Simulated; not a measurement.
## YPO4: muon and muonium states

Wanted: stable muon positions in YPO4, their energies and their couplings to electrons and nuclei. The muon is a hydrogen atom in the runs.

Program: an electronic-structure code. Level of theory: DFT, PBE, plane-wave PAW, PAW set soft_2, spin-polarised where the cell is neutral, scalar-relativistic. Results are calculated unless marked as measured.

The database entry behind the starting cell differs from later determinations by our own check (impure mineral, about 0.2 % long), so it need not match the best structure at ambient conditions.

## (1) The structure

The cell holds 25 atoms: 4 Y, 4 P, 16 O and 1 H. Cell: a = 5.732 Å, b = 5.732 Å, c = 9.751 Å, α = 90.0°, β = 90.0°, γ = 116.6°. It derives from YPO4 (Xenotime-(Y)). Nearest the centre at fractional (0.240, 0.767, 0.506): H25 at 0.00 Å, O12 at 1.89 Å, O14 at 1.93 Å, O23 at 1.96 Å, O21 at 2.00 Å, P8 at 2.31 Å, Y2 at 2.57 Å, O20 at 2.81 Å. The cell carries charge +1.

Coordinates:

```xyz
25
Lattice="3.4474 -3.4474 -3.0138 -3.4474 3.4474 -3.0138 6.8947 6.8947 0.0000" Properties=species:S:1:pos:R:3 pbc="T T T"
Y     0.0000    0.0000    0.0000
Y     3.4474    3.4474   -3.0138
Y     3.4474    0.0000   -1.5069
Y     3.4474    6.8947   -1.5069
P     0.0000    3.4474   -1.5069
P     6.8947    3.4474   -1.5069
P     0.0000    0.0000   -3.0138
P     3.4474    3.4474    0.0000
O     2.2428    3.4474   -5.0680
O     5.6902    6.8947   -2.0542
O     3.4474   -1.2045   -3.5611
O     3.4474    5.6902   -3.5611
O     1.2045    0.0000   -2.0542
O     4.6519    3.4474   -5.0680
O     3.4474    1.2045   -3.5611
O     3.4474    8.0992   -3.5611
O    -1.2045    3.4474   -2.4665
O     5.6902    3.4474   -2.4665
O     0.0000    1.2045   -3.9734
O     3.4474    4.6519   -0.9596
O     1.2045    3.4473   -2.4665
O     8.0992    3.4474   -2.4665
O     3.4474    2.2428   -0.9596
O     6.8947    5.6902   -3.9734
H     1.6722    5.3024   -3.0338
```

## (2) Start at (0.240, 0.767, 0.506), cell charge +1

The muon is put into a void, 1.89 Å from the nearest atom. The cell has one electron fewer, as for a bare positive muon.

input.yaml

```yaml
crystal:
  lattice:
    - [3.44735, -3.44735, -3.0138]
    - [-3.44735, 3.44735, -3.0138]
    - [6.8947, 6.8947, 0.0]
  atoms:
    - { symbol: "Y", position: [0.0, 0.0, 0.0] }
    - { symbol: "Y", position: [0.5, 0.5, 0.5] }
    - { symbol: "Y", position: [0.5, 0.0, 0.25] }
    - { symbol: "Y", position: [0.0, 0.5, 0.75] }
    - { symbol: P, position: [0.0, 0.5, 0.25] }
    - { symbol: P, position: [0.5, 0.0, 0.75] }
    - { symbol: P, position: [0.5, 0.5, 0.0] }
    - { symbol: P, position: [0.0, 0.0, 0.5] }
    - { symbol: O, position: [0.75345, 0.92815, 0.41265] }
    - { symbol: O, position: [0.25345, 0.42815, 0.91265] }
    - { symbol: O, position: [0.92815, 0.25345, 0.16265] }
    - { symbol: O, position: [0.42815, 0.75345, 0.66265] }
    - { symbol: O, position: [0.42815, 0.25345, 0.08735] }
    - { symbol: O, position: [0.92815, 0.75345, 0.58735] }
    - { symbol: O, position: [0.75345, 0.42815, 0.33735] }
    - { symbol: O, position: [0.25345, 0.92815, 0.83735] }
    - { symbol: O, position: [0.07185, 0.74655, 0.16265] }
    - { symbol: O, position: [0.57185, 0.24655, 0.66265] }
    - { symbol: O, position: [0.57185, 0.74655, 0.08735] }
    - { symbol: O, position: [0.07185, 0.24655, 0.58735] }
    - { symbol: O, position: [0.24655, 0.57185, 0.33735] }
    - { symbol: O, position: [0.74655, 0.07185, 0.83735] }
    - { symbol: O, position: [0.24655, 0.07185, 0.41265] }
    - { symbol: O, position: [0.74655, 0.57185, 0.91265] }
    - { symbol: H, position: [0.24006, 0.76658, 0.5058] }
total_charge: 1
kpoints:
  mp_grid: { grid: [2, 2, 1] }
scf:
  lower_state_search: "off"
  occupations: { method: fermi_dirac, width: 0.02 }
hamiltonian:
  xc: pbe
output:
  efg: { contact_densities: true, quadrupole_moments_barn: { O: -0.02558 } }
  forces: true
# [... lines on directions and stored grids left out ...]
relax:
  f_tol: 0.03
  max_steps: 35
```

Started as:

```
dft run input.yaml --threads 4 --pin off --max-ram 8192MiB --backend cpu --events-out ev --progress --plain --runs-dir out
```

Numbers of over 12 decimals in the logs are rounded to 6 here.

Log:

```text
Y: output.efg is read without spin–orbit coupling, which moves field gradients at and beside such atoms by some per cent and up to a factor of two; PAW files take it under magnetization.noncollinear and magnetization.spin_orbit
Engine: dft, aarch64-unknown-linux-gnu
Pseudopotentials: kind: paw
Pseudopotential: Y, paw, valence charge 11, recommended cutoff 420 eV (normal), Y.paw
Pseudopotential: P, paw, valence charge 5, recommended cutoff 420 eV (normal), P.paw
Pseudopotential: O, paw, valence charge 6, recommended cutoff 420 eV (normal), O.paw
Pseudopotential: H, paw, valence charge 1, recommended cutoff 420 eV (normal), H.paw
Functional definition: PBE
  parameter kappa = 0.804
  parameter beta = 0.066725
  exchange = pbe_x(kappa = kappa, mu = beta*pi^2/3)
  correlation = pbe_c(beta = beta)
Crystal: 25 atoms, lattice volume = 286.533 Å³
Basis set: ecut = 420 eV, 5575 PW (Γ), exchange–correlation on 80×80×144 points (8 copies of the dense FFT grid, shifted against one another)
Bands: 105, of which v1, the nominal top of the filled ones, is band 80 counted from 1 (79 counted from 0)
Symmetry: 1 space group operations
Space group: P1 (ITA 1), of the structure as read, at distance tolerance 6.6e-5 Å
k-points: 4
Non-local potential: Y, projectors of the file, l = 0: 3, l = 1: 2, l = 2: 2, l = 3: 1
Non-local potential: P, projectors of the file, l = 0: 2, l = 1: 2, l = 2: 2
Non-local potential: O, projectors of the file, l = 0: 2, l = 1: 2, l = 2: 1
Non-local potential: H, projectors of the file, l = 0: 2, l = 1: 1
PAW form: soft (Blöchl's): semilocal exchange-correlation on the pseudo side does not see the compensation charge
PAW one-centre angular grid: Y, 590 points (default); XC on 64 Gauss nodes
PAW one-centre angular grid: P, 110 points (default); XC on 64 Gauss nodes
PAW one-centre angular grid: O, 110 points (default); XC on 64 Gauss nodes
PAW one-centre angular grid: H, 110 points (default); XC on 64 Gauss nodes
Initial density: superposition of atomic densities (neutral atoms scaled as one to the charged cell's electrons: chi_scale 0, normalization atom), corrected by the library's trained network
Initial wavefunctions: pseudopotential atomic-orbital guess
Functional: x = pbe(κ = 0.804, μ = 0.219515), c = pbe(β = 0.066725)
SCF iter   1: F=—  HF=-27551.352992 eV  |F-HF|=—  |Δ(HF+E_count)|=         —  Δρ=1.90e-2  dr2=1.61e0  ethr=1.77e-3  ⟨swp⟩=6.0  Hψ=1884  notcnv=0  defer=30
preconditioner: auto → Resta (q_TF=auto, 2.476 Å⁻¹)  ε∞=3.6  [insulator: Δε(μ)=3.186 eV  Ē_g=16.684 eV  σ=0.020 eV  W_gap=1.00  n_scr=74 (ndim 8)  ℏωp=27.0 eV  f_vac=0.030  D(μ)=0.00/eV (n_scr^D=0)  ε∞_Penn≈3.6]
[...]
Fermi energy:    9.811634 eV
[...]
--- Forces (eV/Å), atoms counted from 1 ---
  atom   1  Y     -0.00239831    -0.00478170    -0.00119885
  atom   2  Y      0.00101966     0.00140708     0.00423953
  atom   3  Y      0.00694163     0.01069724    -0.00311358
  atom   4  Y     -0.01332048    -0.01508390     0.00133369
  atom   5  P      0.01645139     0.02705331     0.00779483
  atom   6  P     -0.02844844    -0.01891406    -0.00841533
  atom   7  P     -0.00846155    -0.01127633     0.00334355
  atom   8  P      0.00600323     0.00141711    -0.00851310
[...]
atom  22  O      0.00893426     0.00429382     0.00293164
  atom  23  O      0.00278498    -0.00400046     0.00353671
  atom  24  O      0.00276592     0.00781448     0.00178799
  atom  25  H      0.00651258     0.00795600    -0.00420927
  max |Σ_I F_I| component: 9.31e-5 eV/Å
--- PAW observables at the nuclei: V_zz in 10²¹ V/m², potentials from the cell's mean, atoms counted from 1 ---
[...]
atom  24  O  V_zz =    +8.973974   η = 0.2290   by run symmetry: allowed   C_q = -5.5506 MHz
            electrostatic potential = -623.871611 V   contact ρ = 2155.756337 e/Å³
  atom  25  H  V_zz =    +2.226281   η = 0.1600   by run symmetry: allowed
            electrostatic potential = -39.721504 V   contact ρ = 2.581317 e/Å³
--- Band table (eV) ---
  k-point 0: bands = [... 76 lower, 6.4384, 6.4475, 6.5877, 6.8628, 12.7578, 12.9789, 13.0142, 13.1438, ... 21 higher]
  k-point 1: bands = [... 76 lower, 6.4247, 6.6242, 6.6468, 6.8240, 13.0221, 13.1954, 13.3727, 13.4359, ... 21 higher]
  k-point 2: bands = [... 76 lower, 6.5512, 6.5960, 6.6761, 6.7062, 13.1293, 13.2760, 13.4079, 13.4890, ... 21 higher]
  k-point 3: bands = [... 76 lower, 6.2916, 6.3192, 6.3657, 6.4966, 12.8925, 13.0601, 13.4798, 13.5735, ... 21 higher]
--- Relaxed structure (12 steps of the walk, 11 accepted, 0 SCFs on fresh bases) ---
  F+E_penalty+E_count = -27553.60165256 eV   max|allowed force component| = 2.844e-2 eV/Å
  atoms:
    - { symbol: Y, position: [-0.00604646, -0.0083723, 0.00167768] }
    - { symbol: Y, position: [0.503624, 0.488860, 0.489733] }
    - { symbol: Y, position: [0.498640, -0.00850142, 0.242917] }
    - { symbol: Y, position: [-0.00837581, 0.492944, 0.752196] }
    - { symbol: P, position: [-0.0016138, 0.492474, 0.247569] }
    - { symbol: P, position: [0.493786, 0.017569, 0.752757] }
    - { symbol: P, position: [0.495576, 0.492013, -0.00270343] }
    - { symbol: P, position: [-0.00777331, -0.00568662, 0.503889] }
    - { symbol: O, position: [0.761674, 0.918589, 0.403310] }
    - { symbol: O, position: [0.256538, 0.416226, 0.900654] }
    - { symbol: O, position: [0.919743, 0.251168, 0.153623] }
    - { symbol: O, position: [0.405814, 0.795638, 0.629393] }
    - { symbol: O, position: [0.415023, 0.247608, 0.089394] }
    - { symbol: O, position: [0.901793, 0.753222, 0.599896] }
    - { symbol: O, position: [0.753274, 0.411296, 0.340307] }
    - { symbol: O, position: [0.249821, 0.909262, 0.841691] }
[...]
- { symbol: O, position: [0.250818, 0.556935, 0.331304] }
    - { symbol: O, position: [0.742954, 0.049643, 0.823618] }
    - { symbol: O, position: [0.257864, 0.037775, 0.434644] }
    - { symbol: O, position: [0.752491, 0.559518, 0.917695] }
    - { symbol: H, position: [0.350485, 0.876434, 0.549609] }
[key lines of the parts left out:]
SCF converged after 5 iterations
Free energy (F): -27553.601653 eV
```

The job ended after 33 s (4 threads of Arm Neoverse V1, shared host; peak memory 0.94 GiB; 1.9 min of CPU time).

The steps of the relaxation:

| step | energy less that of the first step (eV) | largest force component (eV/Å) |
| --- | --- | --- |
| 1 | 0.0000 | 2.5538 |
| 2 | -0.7804 | 1.5737 |
| 3 | -1.2245 | 1.5364 |
| 4 | -1.8021 | 2.2622 |
| 5 | -2.1181 | 3.0872 |
| 6 | -2.4995 | 1.3141 |
| 7 | -2.6964 | 0.4819 |
| 8 | -2.6347 | 1.0468 |
| 9 | -2.7438 | 0.2612 |
| 10 | -2.7613 | 0.0744 |
| 11 | -2.7625 | 0.0521 |
| 12 | -2.7627 | 0.0284 |

Relaxation step 8 was tried and not accepted.

The atoms that moved most (Å):

| atom | dx | dy | dz | length |
| --- | --- | --- | --- | --- |
| H25 | 0.304 | 0.300 | -0.664 | 0.789 |
| O12 | -0.452 | -0.007 | -0.060 | 0.456 |
| O23 | 0.308 | -0.005 | 0.069 | 0.316 |
| O18 | -0.043 | 0.225 | -0.036 | 0.232 |
| O14 | -0.004 | 0.177 | 0.080 | 0.194 |
| O22 | -0.031 | -0.159 | 0.078 | 0.179 |
| O10 | -0.031 | -0.134 | 0.027 | 0.141 |
| O9 | -0.003 | -0.126 | 0.004 | 0.126 |

Final coordinates:

```
Y P O H
1.0
     3.44735   -3.44735   -3.01380
    -3.44735    3.44735   -3.01380
     6.89470    6.89470    0.00000
Y P O H
4 4 16 1
Direct
  0.99395 0.99163 0.00168
  0.50362 0.48886 0.48973
  0.49864 0.99150 0.24292
  0.99162 0.49294 0.75220
  0.99839 0.49247 0.24757
  0.49379 0.01757 0.75276
  0.49558 0.49201 0.99730
  0.99223 0.99431 0.50389
  0.76167 0.91859 0.40331
  0.25654 0.41623 0.90065
  0.91974 0.25117 0.15362
  0.40581 0.79564 0.62939
  0.41502 0.24761 0.08939
  0.90179 0.75322 0.59990
  0.75327 0.41130 0.34031
  0.24982 0.90926 0.84169
  0.06658 0.74868 0.16790
  0.55836 0.27194 0.67583
  0.56287 0.74559 0.07960
  0.06615 0.25576 0.57929
  0.25082 0.55693 0.33130
  0.74295 0.04964 0.82362
  0.25786 0.03777 0.43464
  0.75249 0.55952 0.91769
  0.35049 0.87643 0.54961
```

Nearest to the muon at the end: O 1.03 Å, O 1.68 Å, P 2.16 Å, O 2.38 Å, O 2.39 Å, P 2.47 Å. The second moment of the nuclear dipoles gives a zero-field width Δ of 0.088 μs⁻¹.

With ³¹P at 2.16 Å and ³¹P at 2.47 Å as the nearest spin-1/2 nuclei, the zero-field signal is simulated from their dipoles alone.

Zero field, powder, muon with the nuclei of the cluster table alone, static positions. The muon polarisation, P(t) by time:

| time (μs) | muon polarisation, P(t) |
| --- | --- |
| 0.0 | 1 |
| 0.5 | 0.998 |
| 1.0 | 0.993 |
| 1.5 | 0.985 |
| 2.0 | 0.973 |
| 2.5 | 0.958 |
| 3.0 | 0.940 |
| 3.5 | 0.919 |
| 4.0 | 0.896 |
| 4.5 | 0.869 |
| 5.0 | 0.841 |
| 5.5 | 0.809 |
| 6.0 | 0.776 |
| 6.5 | 0.741 |
| 7.0 | 0.705 |
| 7.5 | 0.667 |
| 8.0 | 0.628 |
| 8.5 | 0.588 |
| 9.0 | 0.547 |
| 9.5 | 0.507 |
| 10.0 | 0.466 |
| 10.5 | 0.425 |
| 11.0 | 0.385 |
| 11.5 | 0.346 |
| 12.0 | 0.308 |
| 12.5 | 0.271 |
| 13.0 | 0.236 |
| 13.5 | 0.202 |
| 14.0 | 0.170 |
| 14.5 | 0.140 |
| 15.0 | 0.113 |

The relaxation ends 111 meV an atom lower, with a largest force component of 0.028 eV/Å.

## (3) Start at (0.240, 0.767, 0.506), neutral cell

The muon is put into a void, 1.89 Å from the nearest atom. The cell keeps the electron, as for muonium.

Edit input.yaml of step 2 so:

```diff
@@ -30,4 +30,5 @@
     - { symbol: O, position: [0.74655, 0.57185, 0.91265] }
-    - { symbol: H, position: [0.24006, 0.76658, 0.5058] }
-total_charge: 1
+    - { symbol: H, position: [0.24006, 0.76658, 0.5058], spin: 0.8 }
+magnetization:
+  spin_polarized: true
 kpoints:
```

Log:

```text
[...]
Crystal: 25 atoms, lattice volume = 286.533 Å³
Basis set: ecut = 420 eV, 5575 PW (Γ), exchange–correlation on 80×80×144 points (8 copies of the dense FFT grid, shifted against one another)
Bands: 106, of which v1, the nominal top of the filled ones, is band 81 counted from 1 (80 counted from 0)
Symmetry: 1 space group operations
[...]
k-points: 4
[...]
Starting moments: Σ|m| = 0.8 μB on 1 of 25 sites
[...]
SCF iter   1: F=—  HF=-27550.906050 eV  |F-HF|=—  |Δ(HF+E_count)|=         —  Δρ=4.73e-2 (↑4.73e-2 ↓4.53e-2)  dr2=3.17e1  dr2_m=4.88e-2  M=1.000 μB ∫|m|=1.003 μB  β_m=1.00  ethr=3.10e-3  ⟨swp⟩=6.5  Hψ=3556  notcnv=0  defer=11
[...]
spin=Collinear: Resta preconditioning applied to the charge; magnetization (m = ρ↑ − ρ↓) channel mixes plain (no charge-response kernel on spin).
[...]
- { symbol: Y, position: [0.000631912, 0.504514, 0.751825] }
    - { symbol: P, position: [-0.00349512, 0.495872, 0.245106] }
    - { symbol: P, position: [0.504125, 0.00351932, 0.755404] }
    - { symbol: P, position: [0.497398, 0.502648, 0.000253408] }
    - { symbol: P, position: [-0.00402542, 0.004256, 0.500225] }
    - { symbol: O, position: [0.747138, 0.928437, 0.412605] }
    - { symbol: O, position: [0.247388, 0.428734, 0.914080] }
    - { symbol: O, position: [0.910908, 0.248188, 0.155616] }
    - { symbol: O, position: [0.444616, 0.745294, 0.679868] }
    - { symbol: O, position: [0.424508, 0.255295, 0.089186] }
    - { symbol: O, position: [0.925319, 0.757986, 0.589998] }
    - { symbol: O, position: [0.758051, 0.427632, 0.340198] }
    - { symbol: O, position: [0.251118, 0.932703, 0.838770] }
[...]
- { symbol: O, position: [0.254649, 0.555277, 0.320668] }
    - { symbol: O, position: [0.751839, 0.089085, 0.844867] }
    - { symbol: O, position: [0.242225, 0.075061, 0.410414] }
    - { symbol: O, position: [0.744731, 0.575572, 0.911293] }
    - { symbol: H, position: [0.267812, 0.737023, 0.499979] }
[key lines of the parts left out:]
SCF converged after 4 iterations
Magnetization: 1.0000 μB (81.0000 up, 80.0000 down)
Free energy (F): -27542.010356 eV
Fermi energy:    9.720508 eV
```

Wall time 31 s (4 threads); peak memory 1 GiB.

Relaxation path:

| step | energy less that of the first step (eV) | largest force component (eV/Å) |
| --- | --- | --- |
| 1 | 0.0000 | 1.0135 |
| 2 | -0.3572 | 0.3521 |
| 3 | -0.3998 | 0.2495 |
| 4 | -0.4082 | 0.1570 |
| 5 | -0.4144 | 0.0136 |
| 6 | -0.4144 | 0.0138 |

The atoms that moved most (Å):

| atom | dx | dy | dz | length |
| --- | --- | --- | --- | --- |
| H25 | 0.157 | -0.238 | 0.005 | 0.285 |
| O12 | 0.204 | 0.034 | -0.025 | 0.208 |
| O21 | -0.030 | -0.200 | 0.026 | 0.204 |
| O22 | 0.011 | 0.093 | -0.068 | 0.116 |
| O11 | -0.090 | -0.007 | 0.068 | 0.113 |
| P6 | 0.039 | 0.035 | -0.023 | 0.058 |
| P5 | -0.032 | -0.036 | 0.023 | 0.053 |
| O14 | -0.007 | 0.044 | -0.005 | 0.045 |

The relaxed structure:

```
Y P O H
1.0
     3.44735   -3.44735   -3.01380
    -3.44735    3.44735   -3.01380
     6.89470    6.89470    0.00000
Y P O H
4 4 16 1
Direct
  0.99843 0.00162 0.00027
  0.49839 0.50185 0.50021
  0.49550 0.99938 0.24867
  0.00063 0.50451 0.75182
  0.99650 0.49587 0.24511
  0.50413 0.00352 0.75540
  0.49740 0.50265 0.00025
  0.99597 0.00426 0.50022
  0.74714 0.92844 0.41260
  0.24739 0.42873 0.91408
  0.91091 0.24819 0.15562
  0.44462 0.74529 0.67987
  0.42451 0.25530 0.08919
  0.92532 0.75799 0.59000
  0.75805 0.42763 0.34020
  0.25112 0.93270 0.83877
  0.06736 0.74889 0.16174
  0.57238 0.24197 0.66030
  0.57132 0.75264 0.08644
  0.07173 0.25315 0.58781
  0.25465 0.55528 0.32067
  0.75184 0.08908 0.84487
  0.24222 0.07506 0.41041
  0.74473 0.57557 0.91129
  0.26781 0.73702 0.49998
```

Nearest to the muon at the end: O 2.02 Å, O 2.02 Å, O 2.19 Å, O 2.20 Å, Y 2.27 Å, O 2.60 Å. The cell keeps 1.00 μB; muon coupling A_iso 4146 MHz.

(Part 1 of 2 ends here.)

[Logs are printed without paths, hosts, clocks, repeated set-up lines and the standing remarks that a program may print on its own settings, such as how far it seeks lower states.]

[Hosts, paths, dates, database ids (printed as entryN), source tags and the programs' standing remarks are cut or masked in the printed files.]
